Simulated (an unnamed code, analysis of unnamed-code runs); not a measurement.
# K2FeF5 (C2/m): a line between two Fe sites for an added electron, part 3 of 3

Question: does an added electron stay on the Fe atom where it is started in K2FeF5 (C2/m), and if so, how high is the barrier for a hop to another Fe site nearby? Model: a cell of 64 host atoms.

unnamed code; plane-wave PAW DFT, PBEsol+U; relaxation of all atoms of a supercell at fixed charge in a uniform background; PAW set soft_1.

So far. Step 3 (The electron on the first site): The largest changes of the moments are -0.52 μB on Fe18, -0.08 μB on F52 and -0.08 μB on F53. The largest part sits on the chosen site. Step 4 (The electron on the second site): The largest changes of the moments are -0.52 μB on Fe24, -0.08 μB on F63 and -0.08 μB on F58. The largest part sits on the chosen site.

## 5. Points on the line between the two structures

Level of this step: plane-wave PAW DFT, PBEsol+U; single point of a supercell at fixed charge in a uniform background; PAW set soft_1 (unnamed code).

All atoms move on the straight line between the two relaxed structures, 3.13 amu^1/2 Å long in mass-weighted terms. Each point starts from the state of the point before, once from either end, so that both localised states can be followed; the midpoint is also started with the carrier shared.

A.x0500/input.yaml

```yaml
crystal:
  lattice:
    - [-3.43788964, 5.74881724, 6.4367545]
    - [9.56317507, 0.0, 6.44174617]
    - [13.00106471, 5.74881724, 0.00499167]
  atoms:
    - { symbol: K, position: [0.362135, 0.887439, 0.138778] }
    - { symbol: K, position: [0.369196, 0.898136, 0.638944] }
[... 15 atom lines left out ...]
    - { symbol: Fe, position: [0.455579, 0.270847, 0.543508], spin: 4.0 }
[... 5 atom lines left out ...]
    - { symbol: Fe, position: [0.544779, 0.729667, 0.956153], spin: 5.0 }
[... 3 atom lines left out ...]
    - { symbol: F, position: [0.499764, 0.000365, 0.74982] }
[... 5 atom lines left out ...]
    - { symbol: F, position: [0.358451, 0.311286, 0.636815] }
[... 5 atom lines left out ...]
    - { symbol: F, position: [0.641981, 0.689409, 0.862761] }
[... 4 atom lines left out ...]
    - { symbol: F, position: [0.481513, 0.826173, 0.020426] }
[... 18 atom lines left out ...]
    - { symbol: F, position: [0.589732, 0.487935, 0.651845] }
total_charge: -1
basis:
  ecutwfc: 420
  xc_grid: 2
hamiltonian:
  xc: pbesol
  hubbard:
    sites: [{ species: Fe, l: d, u_eff: 4.0 }]
    projectors: ortho-atomic
  pseudopotentials: { kind: paw, paw: { folder: soft_1 }, xc_functional: pbe }
kpoints:
  mp_grid: { grid: [1, 1, 1] }
magnetization:
  spin_polarized: true
  initial_magnetization: 39
  spin_locking: { lock_magnetization: hard }
scf:
  occupations: { method: fermi_dirac, width: 0.01 }
  max_iter: 120
  lower_state_search: "off"
output:
  forces: true
  eigenvalues: true
  eigenstates: { localisation: true }
  write_density: true
  write_potential: true
  volumetric_format: npy
checkpoint:
  read: "../A.x0375.run"
  write: "../A.x0500.run"
  compress: false
  write_wavefunctions: true
  write_every: 100000
```

Launch:

```console
$ dft run input.yaml --threads 4 --pin off --max-ram 17899MiB --backend cpu --events-out ev --progress --plain --runs-dir out
```

Numbers of over 12 decimals in the logs are rounded to 6 here.

Log:

```text
[...]
Warning: checkpoint.read: the run can stay near the saved state's solution: 64 site(s) moved relative to the saved geometry (max |Δs| = 3.230e-3 fractional); [...]
[...]
Crystal: 64 atoms, lattice volume = 962.373 Å³
Basis set: ecut = 420 eV, 18853 PW (Γ), exchange–correlation on 128×160×192 points (8 copies of the dense FFT grid, shifted against one another)
Bands: 360, of which v1, the nominal top of the filled ones, is band 277 counted from 1 (276 counted from 0)
Symmetry: 1 space group operations
[...]
k-points: 1
[...]
Starting moments: Σ|m| = 39 μB on 8 of 64 sites; this step starts from the density that it was given
[...]
SCF iter  19: F=-91899.443148 eV  HF=-91899.443148 eV  |F-HF|=2.46e-8  |Δ(HF+E_count)|=   8.72e-9  Δρ=2.30e-6 (↑4.51e-7 ↓2.30e-6)  dr2=6.01e-8  dr2_m=1.20e-8  M=39.000 μB ∫|m|=39.141 μB  ethr=1.81e-11  ⟨swp⟩=14.0  Hψ=5678  notcnv=0
SCF 1 converged in 19 iterations: F = -91899.443148 eV  dr2 = 6.01e-8
[...]
SCF converged after 19 iterations
[...]
Magnetization: 39.0000 μB (296.0000 up, 257.0000 down)
Absolute magnetization: 39.1407 μB (∫|ρ↑−ρ↓|, with the PAW one-centre terms)
[...]
Per-site moments (μB) at R_I (Å): [(0.00190156, 1.056962), (0.00155106, 1.092169), (0.00169871, 1.089706), [... 61 left out ...]
Free energy (F): -91899.443148 eV
[...]
Internal energy: -91899.443143 eV  (E = F + TS)
E sigma→0 (E₀):  -91899.443145 eV
Entropy (-TS):   -0.000005 eV (-0.000 meV/atom)
Fermi energy:    5.520893 (↑ 6.128777, ↓ 5.520893) eV
[...]
--- Forces (eV/Å), atoms counted from 1 ---
  atom   1  K     -0.00549974     0.00134178    -0.00416850
  atom   2  K      0.00163195    -0.00383988    -0.00323925
  [... 15 atoms left out ...]
  atom  18  Fe    -0.01969848     0.12672421    -0.05835371
  [... 5 atoms left out ...]
  atom  24  Fe     0.02541612    -0.13001995     0.05933892
  [... 3 atoms left out ...]
  atom  28  F     -0.00354022     0.00371205     0.00196500
  [... 5 atoms left out ...]
  atom  34  F     -0.05169887    -0.00159777     0.00490962
  [... 5 atoms left out ...]
  atom  40  F      0.05230640     0.00195717    -0.00370862
  [... 2 atoms left out ...]
  atom  43  F      0.04419963     0.00055060     0.01308556
  [... 1 atom left out ...]
  atom  45  F     -0.04696149    -0.00290758    -0.01197383
  [... 6 atoms left out ...]
  atom  52  F      0.00032841    -0.08502716    -0.05805425
  [... 5 atoms left out ...]
  atom  58  F     -0.00057118     0.08077934     0.05750242
  [... 6 atoms left out ...]
  max |Σ_I F_I| component: 4.91e-5 eV/Å
--- Band table (eV) ---
[...]
Occupation matrices written to <dir>
```

Elapsed: 35 s, on 4 threads of Arm Neoverse V2, shared host; peak memory 2.2 GiB.

Reading the cycles: dr2 is the Hartree energy of the density residual (eV), the measure of convergence; HF is the Harris–Foulkes estimate of the energy, which meets the free energy F at convergence.

From eigenstates.tsv, first k-point; energies on the run's zero. The participation number counts the atoms that a state is spread over, of 64; bands count from 0.

```csv
spin,band,energy (eV),occupation,participation,largest share on,share
down,251,2.051,1.00,6.4,F53,0.25
down,252,2.058,1.00,11.6,F43,0.13
down,253,2.093,1.00,10.2,F45,0.14
down,254,2.153,1.00,6.3,F28,0.28
down,255,2.199,1.00,7.3,F58,0.21
down,256,5.413,1.00,3.0,Fe24,0.41
down,257,5.632,0.00,2.8,Fe18,0.42
down,258,5.640,0.00,5.2,Fe20,0.23
down,259,5.811,0.00,4.8,Fe20,0.30
down,260,5.823,0.00,5.2,Fe23,0.25
down,261,5.824,0.00,5.2,Fe17,0.26
up,290,2.771,1.00,15.8,Fe17,0.08
up,291,2.793,1.00,8.4,F53,0.18
up,292,2.848,1.00,9.3,Fe19,0.14
up,293,3.219,1.00,12.7,Fe18,0.15
up,294,3.277,1.00,12.4,Fe24,0.15
up,295,3.570,1.00,9.2,Fe24,0.17
up,296,8.687,0.00,61.8,F41,0.02
up,297,10.308,0.00,57.6,Fe18,0.02
up,298,10.380,0.00,47.5,F35,0.03
up,299,11.058,0.00,53.2,F46,0.04
up,300,11.058,0.00,53.3,F41,0.04
```

Under PBEsol+U (4 eV) at the zone centre alone, the highest filled state is spin down, spread over 3 of 64 atoms, and the lowest empty one, 0.22 eV above it, is spin down, spread over 3 of 64 atoms.

Spin density in the ac plane at fractional y = 1.000, through the centre, with atoms of K and F within 0.45 Å of it.

Ten even steps from '_' (0.00 e/Å³) to '@' (0.29 e/Å³), each cell a mean:
```
____________________________________________________
____________________________________________________
______________________________________________--==__
____________________________________________..****..
____________________________________________________
________________________--++::______________________
________________________::::________________________
____..______________________________________________
__==@@==____________________________________________
____..______________________________________________
____________________________________________________
____________________________________________________
____________________________________________________
____________________________________________________
______________________________________________::--__
____________________________________________..####..
____________________________________________________
________________________--++..______________________
________________________::::________________________
____....____________________________________________
__==@@==____________________________________________
____..______________________________________________
____________________________________________________
____________________________________________________
```
Columns run along a (9.3 Å), rows up along c (14.2 Å). Atoms in or near the plane, at fractional coordinates: K at (0.20, 0.30), K at (0.20, 0.80), K at (0.80, 0.20), K at (0.80, 0.70), F at (0.50, 0.25), F at (0.50, 0.75), F at (0.91, 0.35), F at (0.91, 0.85), F at (0.09, 0.15), F at (0.09, 0.65).

Valence density in the ac plane at fractional y = 1.000, through the centre, with atoms of K and F within 0.45 Å of it. It is the smooth field of the valence electrons, not physical close to the nuclei.

Ten steps, logarithmic in the rise over the least value, from '0' (0 e/Å³) to '9' (11 e/Å³), each cell a mean:
```
00000000000000013321000000
00000000000000135542001222
21012332100000124431125786
31146775300000011100136996
10257776310244420000013543
00124543102599841001221100
01111100002588631135665200
35763100000122200147776311
58985200121100000135664201
35652112454210000001211001
01110013454210000000000000
00000001221000000000000000
00000000000000012321000000
00000000000000124442001221
20013432100000012321025775
31146775200000000000137997
10257775200244320000024553
00124442002599741000111100
01221100002588631024665200
36764100000122200146776411
58985200111000000135665211
35652112343100000001221001
01110013443100000000000000
00000001221000000000000000
```
Columns run along a (9.3 Å), rows up along c (14.2 Å). Atoms in or near the plane, at fractional coordinates: K at (0.20, 0.30), K at (0.20, 0.80), K at (0.80, 0.20), K at (0.80, 0.70), F at (0.50, 0.25), F at (0.50, 0.75), F at (0.91, 0.35), F at (0.91, 0.85), F at (0.09, 0.15), F at (0.09, 0.65).

Electrostatic potential energy in the ac plane at fractional y = 1.000, through the centre, with atoms of K and F within 0.45 Å of it. With pseudopotentials it is smooth inside the atoms' cores, unlike the true potential.

Ten even steps from '_' (-37 eV) to '@' (10 eV), each cell a mean:
```
@@@@@@@@@@@@@@@@@@@@@@@@@@@@@@%%####%%%%@@@@@@@@@@@@
@@@@@@@@@@@@@@@@@@@@@@@@@@@@%%##++==**%%@@@@@@@@@@@@
@@@@@@@@%%####%%@@@@@@@@@@@@@@%%****##%%@@@@##--::**
@@@@%%**::__..==##@@@@@@@@@@@@@@@@@@@@@@@@@@==____==
@@@@%%++..____--##@@@@@@%%##%%@@@@@@@@@@@@@@@@####@@
@@@@@@%%**++**##@@@@@@**..__::%%@@@@@@@@%%%%@@@@@@@@
@@@@@@@@@@@@@@@@@@@@@@##::..++@@@@@@%%++::::++%%@@@@
@@**==++@@@@@@@@@@@@@@@@@@@@@@@@@@%%++..____::##@@@@
##..__..##@@@@@@%%%%%%@@@@@@@@@@@@@@##==::--**%%@@@@
@@**++##@@@@@@%%**++**%%@@@@@@@@@@@@@@%%%%%%@@@@@@@@
@@@@@@@@@@@@%%##++++**%%@@@@@@@@@@@@@@@@@@@@@@@@@@@@
@@@@@@@@@@@@@@%%%%%%%%@@@@@@@@@@@@@@@@@@@@@@@@@@@@@@
@@@@@@@@@@@@@@@@@@@@@@@@@@@@@@%%%%##%%%%@@@@@@@@@@@@
@@@@@@@@@@@@@@@@@@@@@@@@@@@@@@%%**++**%%@@@@@@@@@@@@
@@@@@@%%##**##%%@@@@@@@@@@@@@@%%%%##%%%%@@@@##----**
@@@@%%**::__..==%%@@@@@@@@@@@@@@@@@@@@@@@@@@--____==
@@@@%%++..____==%%@@@@@@%%##%%@@@@@@@@@@@@@@%%####@@
@@@@@@%%**++**%%@@@@@@**..__::%%@@@@@@@@%%%%@@@@@@@@
@@@@@@@@@@@@@@@@@@@@@@**::..++@@@@@@%%**----++%%@@@@
@@**--==%%@@@@@@@@@@@@@@@@@@@@@@@@%%**..____::**%%@@
##..__..##@@@@@@@@%%@@@@@@@@@@@@@@@@##==::::++%%@@@@
@@##**##@@@@@@%%##**##%%@@@@@@@@@@@@@@%%%%%%@@@@@@@@
@@@@@@@@@@@@%%##**++##%%@@@@@@@@@@@@@@@@@@@@@@@@@@@@
@@@@@@@@@@@@@@%%%%%%%%@@@@@@@@@@@@@@@@@@@@@@@@@@@@@@
```
Columns run along a (9.3 Å; values clipped at the 3rd and 97th percentile), rows up along c (14.2 Å). Atoms in or near the plane, at fractional coordinates: K at (0.20, 0.30), K at (0.20, 0.80), K at (0.80, 0.20), K at (0.80, 0.70), F at (0.50, 0.25), F at (0.50, 0.75), F at (0.91, 0.35), F at (0.91, 0.85), F at (0.09, 0.15), F at (0.09, 0.65).

Free energies from the first end:

```csv
started from,fraction,energy (eV),moment change on Fe18 (μB),on Fe24 (μB)
first site,0,0.000,-0.52,0.00
first site,0.125,0.015,-0.47,-0.02
first site,0.25,0.043,-0.40,-0.07
first site,0.375,0.063,-0.31,-0.14
first site,0.5,0.070,-0.22,-0.22
first site,0.625,0.063,-0.14,-0.31
second site,0.875,0.015,-0.02,-0.47
second site,0.75,0.042,-0.07,-0.40
second site,0.625,0.063,-0.14,-0.31
second site,0.5,0.070,-0.22,-0.22
second site,0.375,0.063,-0.31,-0.14
shared,0.5,0.070,-0.22,-0.22
second site,1,0.000,0.00,-0.52
```

## 6. Results

| Property | Result |
| --- | --- |
| barrier forward | 0.07 eV |
| barrier backward | 0.07 eV |
| distance of the two sites without the carrier | 4.06 Å |
| carrier at the midpoint | shared |

On this line the electron must cross 0.07 eV to hop 4.06 Å; both ends have the same energy within 0.005 eV. At the midpoint the lowest state found shares the carrier between both sites, and no finished start kept it on one. That fits an adiabatic hop but does not prove it, since self-interaction left by this U favours sharing too. With an assumed attempt frequency of 1e13 per second the rate at 300 K would be 7e+11 per second for this barrier, if every crossing succeeded. A straight line need not be the lowest path, so the true barrier at this U can be lower, or higher if the ends can still break their symmetry. No run compares the localised electron with one spread in the band, so its binding is unknown and the barrier may exceed it. The magnetic order was assumed and need not be the ground state. The total moment is locked, so a carrier of the other spin direction was not tried. The program's search for lower electronic states was switched off in all runs, so that each state is followed; none is shown to be the lowest at its structure. No image-charge correction is applied; it nearly cancels along the line while the charge stays localised. Limits: sampling at the zone centre alone can move energies of charged and open-shell states by tenths of an eV or more in cells of this size; gap and trapping depend on the U chosen (Fe d 4.0 eV).

[Logs are printed without paths, hosts, clocks, repeated set-up lines and the standing remarks that a program may print on its own settings, such as how far it seeks lower states.]

[Hosts, paths, dates, database ids (printed as entryN), source tags and the programs' standing remarks are cut or masked in the printed files.]
